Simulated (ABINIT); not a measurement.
# NaI (Fm-3m): a self-consistent loop beyond G0W0, cycle by cycle

How far does self-consistency move the gap of NaI (Fm-3m)?

Method: PBE and many-body steps on it, plane waves, in ABINIT 10.8.3.

### Step 1. The starting structure

It takes space group Fm-3m (No. 225, cubic). Conventional cell: a = 6.473 Å, b = 6.473 Å, c = 6.473 Å, α = 90.00°, β = 90.00°, γ = 90.00°. Na has 6 I at 3.24 Å nearest. I has 6 Na at 3.24 Å nearest. Farther neighbours and most contacts between anions are not listed.

Coordinates:

```cif
data_structure
_symmetry_space_group_name_H-M 'P 1'
_symmetry_Int_Tables_number 1
_cell_length_a 4.5770
_cell_length_b 4.5770
_cell_length_c 4.5770
_cell_angle_alpha 60.000
_cell_angle_beta 60.000
_cell_angle_gamma 60.000
_cell_volume 67.80
loop_
_atom_site_label
_atom_site_type_symbol
_atom_site_fract_x
_atom_site_fract_y
_atom_site_fract_z
_atom_site_occupancy
Na1 Na 0.00000 0.00000 0.00000 1
I2 I 0.50000 0.50000 0.50000 1
```

The cell and positions come from the Crystallography Open Database and are kept as given unless a step says otherwise. Spin-orbit coupling is left out unless a step names it.

### Step 2. Empty states on the mesh, 4×4×4 mesh, 50 bands

This step: ABINIT 10.8.3; DFT, PBE, plane waves, norm-conserving pseudopotentials.

The sums over transitions need many empty states on a uniform mesh; this step solves for them.

Input file run.abi:

```
acell 3*1.0 Angstrom
rprim 
  0.000000000000 3.236400000000 3.236400000000
  3.236400000000 -0.000000000000 3.236400000000
  3.236400000000 3.236400000000 -0.000000000000
ntypat 2
znucl 11 53
natom 2
typat 1 2
xred 
  0.000000000000 0.000000000000 0.000000000000
  0.500000000000 0.500000000000 0.500000000000
pp_dirpath "pseudos"
pseudos "Na.upf, I.upf"
ecut 38
ngkpt 4 4 4
nshiftk 1
shiftk 0 0 0
kptopt 1
chksymbreak 0
iscf -2
irdden 1
istwfk *1
nband 50
nbdbuf 4
tolwfr 1e-09
nstep 60
prtvol 0
indata_prefix "in"
outdata_prefix "out"
tmpdata_prefix "tmp"
```

Run with:

```bash
$ OMP_NUM_THREADS=1 mpirun -n 8 abinit run.abi > log
```

Numbers of over 12 decimals in the logs are rounded to 6 here.

Log:

```text
.Version 10.8.3 of ABINIT. v10.8.2 released Aug 2026.

 Symmetries : space group Fm -3 m (#225); Bravais cF (face-center cubic)
[... echo of the input left out ...]
== DATASET  1 ==================================================================
-   mpi_nproc: 8, omp_nthreads: 1 (-1 if OMP is not activated)

--- !DatasetInfo
iteration_state: {dtset: 1, }
dimensions: {natom: 2, nkpt: 8, mband: 50, nsppol: 1, nspinor: 1, nspden: 1, mpw: 5124, }
cutoff_energies: {ecut:  38.0, pawecutdg:  -1.0, }
[...]
1.08791    1.15425    1.15425    1.15425    1.19488    1.22389    1.22389    1.22389
   1.27619    1.27619    1.27619    1.30917    1.30917    1.30917    1.31176    1.31176
   1.31176    1.36630
 prteigrs : prtvol=0 or 1, do not print more k-points.

== END DATASET(S) ==============================================================
================================================================================

 -outvars: echo values of variables after computation  --------
            nband          50
             nkpt           8
          spgroup         225
 [... the other variables as echoed above ...]

 Calculation completed.
```

It took 7.3 s on 8 MPI ranks of Arm Neoverse V2, shared host; peak memory 0.57 GiB; 57 s of CPU time.

Numbers from this step:

```yaml
gap: 3.639 eV
k_of_the_valence_top: 0, 0, 0
k_of_the_conduction_bottom: 0, 0, 0
least_direct_gap: 3.639 eV
k_points_computed: 8
lowest_point_of_the_top_converged_band_above_the_valence_top: 34.84 eV
```

On this mesh the gap is 3.639 eV.

The density comes from a self-consistent run that is not shown.

### Step 3. Screening, 4×4×4 mesh, 46 bands, screening to 87.1 eV

The RPA dielectric matrix is built and inverted for each q.

This step: RPA screening on PBE, plane waves, norm-conserving pseudopotentials.

run.abi: that of step 2 with these lines changed.

```diff
@@ -20,10 +20,11 @@
 chksymbreak 0
-iscf -2
-irdden 1
 istwfk *1
-nband 50
-nbdbuf 4
-tolwfr 1e-09
-nstep 60
-prtvol 0
+occopt 1
+irdwfk 1
+optdriver 3
+nband 46
+ecuteps 3.2
+inclvkb 2
+awtr 1
+symchi 1
 indata_prefix "in"
```

Log:

```text
.Version 10.8.3 of ABINIT. v10.8.2 released Aug 2026.

 Symmetries : space group Fm -3 m (#225); Bravais cF (face-center cubic)
[... echo of the input left out ...]
== DATASET  1 ==================================================================
-   mpi_nproc: 8, omp_nthreads: 1 (-1 if OMP is not activated)

--- !DatasetInfo
iteration_state: {dtset: 1, }
dimensions: {natom: 2, nkpt: 8, mband: 46, nsppol: 1, nspinor: 1, nspden: 1, mpw: 5124, }
cutoff_energies: {ecut:  38.0, pawecutdg:  -1.0, }
electrons: {nelect:   1.60000000E+01, charge:   0.00000000E+00, occopt:   1.00000000E+00, tsmear:   1.00000000E-02, }

 SCREENING: Calculation of the susceptibility and dielectric matrices

 Based on a program developped by R.W. Godby, V. Olevano, G. Onida, and L. Reining.
 Incorporated in ABINIT by V. Olevano, G.-M. Rignanese, and M. Torrent.
.Using double precision arithmetic ; gwpc =  8

[... cell and pseudopotentials left out ...]
--------------------------------------------------------------------------------

 ==== K-mesh for the wavefunctions ====
 Number of points in the irreducible wedge :     8
[... list of points left out ...]
 Together with 48 symmetry operations and time-reversal symmetry
 yields    64 points in the full Brillouin Zone.

 ==== Q-mesh for the screening function ====
 Number of points in the irreducible wedge :     8
[... list of points left out ...]
 Together with 48 symmetry operations and time-reversal symmetry
 yields    64 points in the full Brillouin Zone.

 setmesh: FFT mesh size selected  =    32x   32x   32
          total number of points  =        32768

 vcoul_init : cutoff-mode = AUXILIARY_FUNCTION
 q-points for optical limit:   1
     1)      0.000010    0.000020    0.000030

- screening: taking advantage of time-reversal symmetry
- Maximum band index for partially occupied states nbvw = 8
- Remaining bands to be divided among processors   nbcw = 38
- Number of bands treated by each node ~4

 Number of electrons calculated from density =   16.0000; Expected =   16.0000
 average of density, n =  0.034971
 r_s =    1.8970
 omega_plasma =   18.0389 [eV]

 calculating chi0 at frequencies [eV] :
  1    0.000000E+00    0.000000E+00
  2    0.000000E+00    1.803886E+01

--------------------------------------------------------------------------------
  q-point number  1        q = ( 0.000000, 0.000000, 0.000000) [r.l.u.]
--------------------------------------------------------------------------------
[... chi0 elements left out ...]
 For q-point:  0.000010 0.000020 0.000030
  dielectric constant =   3.2259
  dielectric constant without local fields =   3.9265

  Average fulfillment of the sum rule on Im[epsilon] for q-point    1 :     47.24  [%]
[... wings left out ...]
  q-point number  2        q = ( 0.250000, 0.000000, 0.000000) [r.l.u.]
--------------------------------------------------------------------------------
[... chi0 elements left out ...]
  Average fulfillment of the sum rule on Im[epsilon] for q-point    2 :     60.72  [%]

 [... 6 further q-points ...]
```

It took 5 s on 8 MPI ranks; peak memory 1.3 GiB.

Numbers from this step:

```yaml
eps_infinity_with_local_fields_on_this_mesh_along_the_program_s_q_direction: 3.226
the_same_without_local_fields: 3.926
plasma_frequency: 18.04 eV
plane_waves_in_the_screening_matrix: 137
```

Local fields lower ε∞ by 18 %.

### Step 4. G0W0

The self-energy is evaluated for the states that the input lists, and the levels follow from it, in one-shot runs by the linearised quasiparticle equation.

This step: G0W0 on PBE, plane waves, norm-conserving pseudopotentials.

run.abi: that of step 3 with these lines changed.

```diff
@@ -23,8 +23,15 @@
 irdwfk 1
-optdriver 3
+optdriver 4
 nband 46
+gwcalctyp 0
+ecutsigx 38
+symsigma 1
+nkptgw 1
+kptgw 
+  0.0000000000 0.0000000000 0.0000000000
+bdgw 
+  6 12
 ecuteps 3.2
-inclvkb 2
-awtr 1
-symchi 1
+irdscr 1
+ppmodel 1
 indata_prefix "in"
```

Log:

```text
.Version 10.8.3 of ABINIT. v10.8.2 released Aug 2026.

 Symmetries : space group Fm -3 m (#225); Bravais cF (face-center cubic)
[... echo of the input left out ...]
== DATASET  1 ==================================================================
-   mpi_nproc: 8, omp_nthreads: 1 (-1 if OMP is not activated)

--- !DatasetInfo
iteration_state: {dtset: 1, }
dimensions: {natom: 2, nkpt: 8, mband: 46, nsppol: 1, nspinor: 1, nspden: 1, mpw: 5124, }
cutoff_energies: {ecut:  38.0, pawecutdg:  -1.0, }
electrons: {nelect:   1.60000000E+01, charge:   0.00000000E+00, occopt:   1.00000000E+00, tsmear:   1.00000000E-02, }

 SIGMA: Calculation of the GW corrections

 Based on a program developped by R.W. Godby, V. Olevano, G. Onida, and L. Reining.
 Incorporated in ABINIT by V. Olevano, G.-M. Rignanese, and M. Torrent.
.Using double precision arithmetic ; gwpc =  8

[... cell and pseudopotentials left out ...]
--------------------------------------------------------------------------------

 ==== K-mesh for the wavefunctions ====
 Number of points in the irreducible wedge :     8
[... list of points left out ...]
 Together with 48 symmetry operations and time-reversal symmetry
 yields    64 points in the full Brillouin Zone.

 ==== Q-mesh for screening function ====
 Number of points in the irreducible wedge :     8
[... list of points left out ...]
 Together with 48 symmetry operations and time-reversal symmetry
 yields    64 points in the full Brillouin Zone.

 vcoul_init : cutoff-mode = AUXILIARY_FUNCTION
 q-points for optical limit:   1
     1)      0.000010    0.000020    0.000030
 setmesh: FFT mesh size selected  =    50x   50x   50
          total number of points  =       125000

 Number of electrons calculated from density =   16.0000; Expected =   16.0000
 average of density, n =  0.034971
 r_s =    1.8970
 omega_plasma =   18.0389 [eV]

 === KS Band Gaps ===
  >>>> For spin  1
   Minimum direct gap =   3.6392 [eV], located at k-point      :   0.0000  0.0000  0.0000
   Fundamental gap    =   3.6392 [eV], Top of valence bands at :   0.0000  0.0000  0.0000
                                       Bottom of conduction at :   0.0000  0.0000  0.0000
 SIGMA fundamental parameters:
 PLASMON POLE MODEL  1
 number of plane-waves for SigmaX                 5065
 number of plane-waves for SigmaC and W            137
 number of plane-waves for wavefunctions          5065
 number of bands                                    46
 number of independent spin polarizations            1
 number of spinorial components                      1
 number of k-points in IBZ                           8
 number of q-points in IBZ                           8
 number of symmetry operations                      48
 number of k-points in BZ                           64
 number of q-points in BZ                           64
 number of frequencies for dSigma/dE                 9
 frequency step for dSigma/dE [eV]                0.25
 number of omega for Sigma on real axis              0
 max omega for Sigma on real axis  [eV]           0.00
 zcut for avoiding poles [eV]                     0.10

 EPSILON^-1 parameters (SCR file):
 dimension of the eps^-1 matrix on file            137
 dimension of the eps^-1 matrix used               137
 number of plane-waves for wavefunctions          5065
 number of bands                                    46
 number of q-points in IBZ                           8
 number of frequencies                               2
 number of real frequencies                          1
 number of imag frequencies                          1

 matrix elements of self-energy operator (all in [eV])

 Perturbative Calculation

--- !SelfEnergy_ee
iteration_state: {dtset: 1, }
kpoint     : [   0.000,    0.000,    0.000, ]
spin       : 1
KS_gap     :    3.639
QP_gap     :    5.348
Delta_QP_KS:    1.709
data: !SigmaeeData |
     Band     E0 <VxcDFT>   SigX SigC(E0)      Z dSigC/dE  Sig(E)    E-E0       E
        6   0.107 -11.384 -14.313   1.776   0.806  -0.241 -12.313  -0.929  -0.822
        7   0.107 -11.384 -14.313   1.776   0.806  -0.241 -12.313  -0.929  -0.822
        8   0.107 -11.384 -14.313   1.776   0.806  -0.241 -12.313  -0.929  -0.822
        9   3.746  -7.312  -3.615  -2.769   0.841  -0.189  -6.531   0.780   4.526
       10   8.073  -7.141  -3.086  -3.018   0.830  -0.204  -6.280   0.861   8.934
       11   8.073  -7.141  -3.086  -3.018   0.830  -0.204  -6.280   0.861   8.934
       12   8.073  -7.141  -3.086  -3.018   0.830  -0.204  -6.280   0.861   8.934

== END DATASET(S) ==============================================================
================================================================================

 -outvars: echo values of variables after computation  --------
           etotal      0.0000000000E+00
            nband          46
             nkpt           8
          spgroup         225
 [... the other variables as echoed above ...]

 Calculation completed.
```

Run time: 2.6 s. Hardware: 8 MPI ranks; peak memory 0.21 GiB; 20 s of CPU time.

Numbers from this step:

```
G0W0 gap on the points computed              : 5.348 eV
starting gap on the mesh                     : 3.639 eV
k of the valence top                         : 0, 0, 0
k of the conduction bottom                   : 0, 0, 0
Z at the valence top                         : 0.806
Z at the conduction bottom                   : 0.841
least direct G0W0 gap on the computed points : 5.348 eV
```

The gap on the mesh goes from 3.64 eV to 5.35 eV, a correction of +1.71 eV.

### Step 5. QSGW, cycle 1

This step: QSGW on PBE, plane waves, norm-conserving pseudopotentials.

run.abi: that of step 4 with these lines changed.

```diff
@@ -25,10 +25,24 @@
 nband 46
-gwcalctyp 0
+gwcalctyp 28
 ecutsigx 38
-symsigma 1
-nkptgw 1
+symsigma 0
+nkptgw 8
 kptgw 
   0.0000000000 0.0000000000 0.0000000000
+  0.2500000000 0.0000000000 0.0000000000
+  0.5000000000 0.0000000000 0.0000000000
+  0.2500000000 0.2500000000 0.0000000000
+  0.5000000000 0.2500000000 0.0000000000
+  -0.2500000000 0.2500000000 0.0000000000
+  0.5000000000 0.5000000000 0.0000000000
+  -0.2500000000 0.5000000000 0.2500000000
 bdgw 
-  6 12
+  1 45
+  1 45
+  1 45
+  1 45
+  1 45
+  1 45
+  1 45
+  1 45
 ecuteps 3.2
@@ -36,2 +50,3 @@
 ppmodel 1
+rhoqpmix 0.3
 indata_prefix "in"
```

Log:

```text
.Version 10.8.3 of ABINIT. v10.8.2 released Aug 2026.

 Symmetries : space group Fm -3 m (#225); Bravais cF (face-center cubic)
[... echo of the input left out ...]
== DATASET  1 ==================================================================
-   mpi_nproc: 8, omp_nthreads: 1 (-1 if OMP is not activated)

--- !DatasetInfo
iteration_state: {dtset: 1, }
dimensions: {natom: 2, nkpt: 8, mband: 46, nsppol: 1, nspinor: 1, nspden: 1, mpw: 5124, }
cutoff_energies: {ecut:  38.0, pawecutdg:  -1.0, }
electrons: {nelect:   1.60000000E+01, charge:   0.00000000E+00, occopt:   1.00000000E+00, tsmear:   1.00000000E-02, }

 SIGMA: Calculation of the GW corrections

 Based on a program developped by R.W. Godby, V. Olevano, G. Onida, and L. Reining.
 Incorporated in ABINIT by V. Olevano, G.-M. Rignanese, and M. Torrent.
.Using double precision arithmetic ; gwpc =  8

[... cell and pseudopotentials left out ...]
--------------------------------------------------------------------------------

 ==== K-mesh for the wavefunctions ====
 Number of points in the irreducible wedge :     8
[... list of points left out ...]
 Together with 48 symmetry operations and time-reversal symmetry
 yields    64 points in the full Brillouin Zone.

 ==== Q-mesh for screening function ====
 Number of points in the irreducible wedge :     8
[... list of points left out ...]
 Together with 48 symmetry operations and time-reversal symmetry
 yields    64 points in the full Brillouin Zone.

 vcoul_init : cutoff-mode = AUXILIARY_FUNCTION
 q-points for optical limit:   1
     1)      0.000010    0.000020    0.000030
 setmesh: FFT mesh size selected  =    50x   50x   50
          total number of points  =       125000

 Number of electrons calculated from density =   16.0000; Expected =   16.0000
[...]
QP_gap     :    7.628
Delta_QP_KS:    2.388
data: !SigmaeeData |
     Band     E_DFT   <VxcDFT>   E(N-1)  <Hhartree>   SigX  SigC[E(N-1)]    Z     dSigC/dE  Sig[E(N)]  DeltaE  E(N)_pert E(N)_diago
[...]
--- !SelfEnergy_ee
iteration_state: {dtset: 1, }
kpoint     : [  -0.250,    0.500,    0.250, ]
spin       : 1
KS_gap     :    6.762
QP_gap     :    9.370
Delta_QP_KS:    2.608
data: !SigmaeeData |
     Band     E_DFT   <VxcDFT>   E(N-1)  <Hhartree>   SigX  SigC[E(N-1)]    Z     dSigC/dE  Sig[E(N)]  DeltaE  E(N)_pert E(N)_diago
[...]
44    36.832    -8.772    36.832    45.604    -1.677    -2.650     1.000     0.000    -4.327     4.445    41.277    40.778
       45    37.401    -6.762    37.401    44.163    -0.891    -2.527     1.000     0.000    -3.418     3.344    40.745    41.371

 New Fermi energy :        6.459184E-02 Ha ,    1.757633E+00 eV
 New Exchange energy :    -8.640627E+00 Ha ,   -2.351234E+02 eV

 === QP Band Gaps ===
  >>>> For spin  1
   Minimum direct gap =   5.6832 [eV], located at k-point      :   0.0000  0.0000  0.0000
   Fundamental gap    =   5.6832 [eV], Top of valence bands at :   0.0000  0.0000  0.0000
                                       Bottom of conduction at :   0.0000  0.0000  0.0000

 writing QP data on file : out_QPS

 Convergence of QP corrections
 >>>>> For spin  1 <<<<<
.  kptgw no:  1; Maximum DeltaE = ( -16.978   1.033) for band index:  1
.  kptgw no:  2; Maximum DeltaE = ( -16.980   1.025) for band index:  1
.  kptgw no:  3; Maximum DeltaE = ( -16.971   1.027) for band index:  1
[...]
.  kptgw no:  7; Maximum DeltaE = ( -16.974   1.024) for band index:  1
.  kptgw no:  8; Maximum DeltaE = ( -16.974   1.020) for band index:  1

== END DATASET(S) ==============================================================
================================================================================

 -outvars: echo values of variables after computation  --------
           etotal      0.0000000000E+00
            nband          46
             nkpt           8
          spgroup         225
 [... the other variables as echoed above ...]

 Calculation completed.
```

Run time: 1.9 min. Hardware: 8 MPI ranks; peak memory 7.7 GiB; 15 min of CPU time.

Numbers from this step:

| Item | Value |
| --- | --- |
| quasiparticle gap on the mesh | 5.683 eV |
| gap of the density functional on the mesh | 3.639 eV |
| k of the valence top | 0, 0, 0 |
| k of the conduction bottom | 0, 0, 0 |
| Z at the valence top | 1 |
| Z at the conduction bottom | 1 |
| least direct quasiparticle gap on the computed points | 5.683 eV |

Against G0W0 in ABINIT (4×4×4 mesh, 46 bands, screening to 87.1 eV, Godby-Needs plasmon pole), the gap moves by +0.335 eV.

(Continued in part 2 of 4.)

[Paths, hosts, dates, memory and timing lines, banners, echoed tables and standing remarks are left out of the program output.]

[Logs are printed without paths, hosts, clocks, repeated set-up lines and the standing remarks that a program may print on its own settings, such as how far it seeks lower states.]

[Runs of the session that timed out or met a known fault of the program may be left out.]

[Hosts, paths, dates, database ids (printed as entryN), source tags and the programs' standing remarks are cut or masked in the printed files.]

[G0W0 gaps are taken among the corrected bands and points alone; a level outside them can change the order at an edge.]

[Where the unnamed code stands beside ABINIT at settings called matched, ABINIT's density can come from a denser mesh and the files from another edition; pairs whose starting gaps differed by over 0.03 eV were left out, so agreement reads better than it is.]
